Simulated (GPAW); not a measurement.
# A GW chain in GPAW: GeS, part 2 of 2

Aim: the G0W0 gap of GeS on PBE, step by step.

GPAW 26.7.0; PBE and many-body steps on it, plane waves. Known limits of the many-body steps: not at the basis limit; no spin-orbit coupling.

So far. Step 3 (Bands along the symmetry lines): The gap is 1.443 eV, as in the run before at this level. Step 4 (Empty states on the mesh, 8×6×1 mesh, 236 bands): On this mesh the gap is 1.443 eV.

## 5. Screening and self-energy, 8×6×1 mesh, 105 bands, screening to 36 eV

G0W0 replaces the xc potential by the self-energy, built once from these orbitals. Only a window of levels is corrected, while the sums run over the empty bands that the input names.

This step: G0W0 on PBE, plane waves, PAW.

Contents of run.py:

```python
import json
import numpy as np
from gpaw.mpi import world
from gpaw.response.g0w0 import G0W0

gw = G0W0('full.gpw',
    filename='gw',
    kpts=[0],
    bands=(8, 12),
    ecut=36,
    nbands=105,
    truncation='2D',
    integrate_gamma='sphere',
    q0_correction=True,
    frequencies={'type': 'nonlinear', 'domega0': 0.15, 'omega2': 15.0},
    eta=0.1,
    nblocksmax=True)
gw.calculate()
res = {mode: {k: v for k, v in r.items() if k != 'sigma_eskwn'}
       for mode, r in gw.all_results.items()}

if world.rank == 0:
    with open('result.json', 'w') as f:
        json.dump(res, f, default=lambda x: x.tolist())
```

On the command line:

```bash
mpirun -n 8 gpaw python run.py
```

Numbers of over 12 decimals in the logs are rounded to 6 here.

Log:

```text
Using integrator: PointIntegrator
NonLinearFrequencyDescriptor(from 0.000 to 48.321 eV, 139 points)
Nonperiodic BCs:  [False False  True]
Using integrator: PointIntegrator
NonLinearFrequencyDescriptor(from 0.000 to 48.321 eV, 139 points)
Nonperiodic BCs:  [False False  True]
Applying analytical 2D correction to W:
    Evaluating Gamma point contribution to W on a 15x17x1 grid
  ___  _ _ _
 |   || | | |
 | | || | | |
 |__ ||_____|
 |___|

BZ k-points: Symmetries present (total): 1

  [... matrices ...]
48 k-points: 8 x 6 x 1 Monkhorst-Pack grid + [1/16,1/12,0.000000]
26 k-points in the irreducible part of the Brillouin zone
       k-points in crystal coordinates                weights
   0:     0.00000000    0.00000000    0.00000000          1/48
   1:     0.00000000    0.16666667    0.00000000          2/48
   2:     0.00000000    0.33333333    0.00000000          2/48
   3:     0.00000000    0.50000000    0.00000000          1/48
   4:     0.12500000   -0.33333333    0.00000000          2/48
   5:     0.12500000   -0.16666667    0.00000000          2/48
   6:     0.12500000    0.00000000    0.00000000          2/48
   7:     0.12500000    0.16666667    0.00000000          2/48
   8:     0.12500000    0.33333333    0.00000000          2/48
   9:     0.12500000    0.50000000    0.00000000          2/48
          ...
  25:     0.50000000    0.50000000    0.00000000          1/48

Distributing spins, k-points and bands (1 x 1 x 4) over 1 process
Number of blocks: 8

Quasi particle states:
k-points (IBZ indices): [0]
Band range: (8, 12)
  [... matrices ...]
Computational parameters:
Plane wave cut-off: 36 eV
Number of bands: 105
Coulomb cutoff: 2D
Broadening: 0.1 eV

fxc modes: GW
Kernel: RPA
Using full-frequency real axis integration
Summing all q:

Calculating screened Coulomb potential
2D Coulomb truncation
NonLinearFrequencyDescriptor(from 0.000 to 48.321 eV, 139 points)
Removing empty qpoint cache files...

Calculating chi0 body with:
    Ground state adapter containing:
    Number of spins: 1
    Number of kpoints: 48
    Number of irreducible kpoints: 26
    Number of completely occupied states: 10
    Number of partially occupied states: 10
    Occupied states memory: 4.6142578125 M / cpu

    Linear response parametrization:
    q_c: [0.0, 1.3877787807814457e-17, 0.0]
    Number of frequency points: 139
    Planewave cutoff: 36.0
    Number of bands: 105
    Number of planewaves: 103
    Broadening (eta): 0.1
    comm.size: 8
    kncomm.size: 1
    blockcomm.size: 8

    Memory estimate of potentially large arrays:
        chi0_wGG: 2.812674 M / cpu
Integrating chi0 body.

Symmetries of q_c:
    Direct symmetries (Uq -> q): 1
    Indirect symmetries (TUq -> q): 1
In total 2 allowed symmetries.

  [... matrices ...]
26 groups of equivalent kpoints. 45.833333% reduction.

Integral kind: spectral function
Integrating chi0 head and wings.

Symmetries of q_c:
    Direct symmetries (Uq -> q): 1
    Indirect symmetries (TUq -> q): 1
In total 2 allowed symmetries.

  [... matrices ...]
26 groups of equivalent kpoints. 45.833333% reduction.

Integral kind: spectral function wings

Calculating chi0 body with:
    Ground state adapter containing:
    Number of spins: 1
    Number of kpoints: 48
    Number of irreducible kpoints: 26
    Number of completely occupied states: 10
    Number of partially occupied states: 10
    Occupied states memory: 4.6142578125 M / cpu

[... the further q-points ...]

Results:
f:      Occupation numbers
eps:     KS-eigenvalues [eV]
vxc:     KS vxc [eV]
exx:     Exact exchange [eV]
sigma:   Self-energies [eV]
dsigma:  Self-energy derivatives
Z:       Renormalization factors
qp:      QP-energies [eV]

k-point 0 (0): (0.000, 0.000, 0.000)                GW
band       f     eps     vxc     exx   sigma  dsigma       Z      qp
                                                                   GW
   8   1.000  -2.491 -13.557 -16.358   2.308  -0.393   0.718  -2.845
   9   1.000  -0.817 -15.245 -17.129   1.708  -0.344   0.744  -0.949
  10   0.000   0.626  -9.762  -6.250  -2.495  -0.292   0.774   1.413
  11   0.000   1.936 -11.468  -7.167  -3.069  -0.306   0.766   2.879
```

It took 2.9 min on 8 MPI ranks of AMD EPYC 7R43, shared host; peak memory 2.9 GiB; 22 min of CPU time.

Numbers from this step:

| Quantity | Value |
| --- | --- |
| G0W0 gap on the points computed | 2.362 eV |
| least direct G0W0 gap on the computed points | 2.362 eV |
| Z at the valence top | 0.7440 |
| Z at the conduction bottom | 0.7743 |
| starting gap on the mesh | 1.443 eV |
| k of the valence top | 0, 0, 0 |
| k of the conduction bottom | 0, 0, 0 |

The gap on the mesh goes from 1.44 eV to 2.36 eV, a correction of +0.92 eV.

Limits: finite bands, cutoff and mesh; no spin-orbit coupling. v1 is the top filled band, c1 the lowest empty one. Levels before and after the correction, in eV, zero at the valence-band top of each column:

|  | conduction bottom | valence top |
| --- | --- | --- |
| Kohn-Sham | 1.44 | 0.00 |
| G0W0 | 2.36 | 0.00 |

|  | level | energy (eV) |
| --- | --- | --- |
| Kohn-Sham | Γ v2 | -1.674 |
| Kohn-Sham | Γ v1 | 0.000 |
| Kohn-Sham | Γ c1 | 1.443 |
| Kohn-Sham | Γ c2 | 2.753 |
| G0W0 | Γ v2 | -1.896 |
| G0W0 | Γ v1 | 0.000 |
| G0W0 | Γ c1 | 2.362 |
| G0W0 | Γ c2 | 3.828 |

## 6. Where the time went

Times are wall times on 8 MPI ranks of AMD EPYC 7R43, shared host, good to a factor of about two.

| step | time | share | memory (GiB) |
| --- | --- | --- | --- |
| ground state | 17 s | 5 % | 1.6 |
| bands along the symmetry lines | 17 s | 5 % | 1.6 |
| empty states on the mesh | 2.7 min | 43 % | 2.3 |
| screening and self-energy | 2.9 min | 47 % | 2.9 |

## 7. What came out

* PBE gap: 1.44 eV, direct
* G0W0 gap on the mesh: 2.36 eV
* GW settings: 8×6×1 mesh, 105 bands, screening to 36 eV, full frequency, Hilbert transform
* known limits: not at the basis limit; no spin-orbit coupling

**Reading.** G0W0 moves the gap on the mesh from 1.44 eV to 2.36 eV (+0.92 eV), with Z of 0.74 and 0.77 at the edges. Only 1 of the mesh's irreducible points was corrected, so a valley elsewhere could overtake. Bands and cutoff are finite, so the gap is not at the basis limit. The miss can reach some tenths of an eV and take either sign; the mesh is an error of its own. These stock PAW sets were not made for GW; the filled d or f shell of Ge lies in the frozen core, which bears on start and correction. In the G0W0 run levels were corrected at 1 k point alone, so a gap called «on the mesh» is the least over those, and an edge elsewhere would be missed. Mesh or cutoff lie under what a gap needs, so these runs test behaviour and cost; their gaps are not to be quoted. The many-body steps are scalar-relativistic: spin-orbit coupling is not in them.

[Paths, hosts, dates, memory and timing lines, banners, echoed tables and standing remarks are left out of the program output.]

[Logs are printed without paths, hosts, clocks, repeated set-up lines and the standing remarks that a program may print on its own settings, such as how far it seeks lower states.]

[Runs of the session that timed out or met a known fault of the program may be left out.]

[Hosts, paths, dates, database ids (printed as entryN), source tags and the programs' standing remarks are cut or masked in the printed files.]
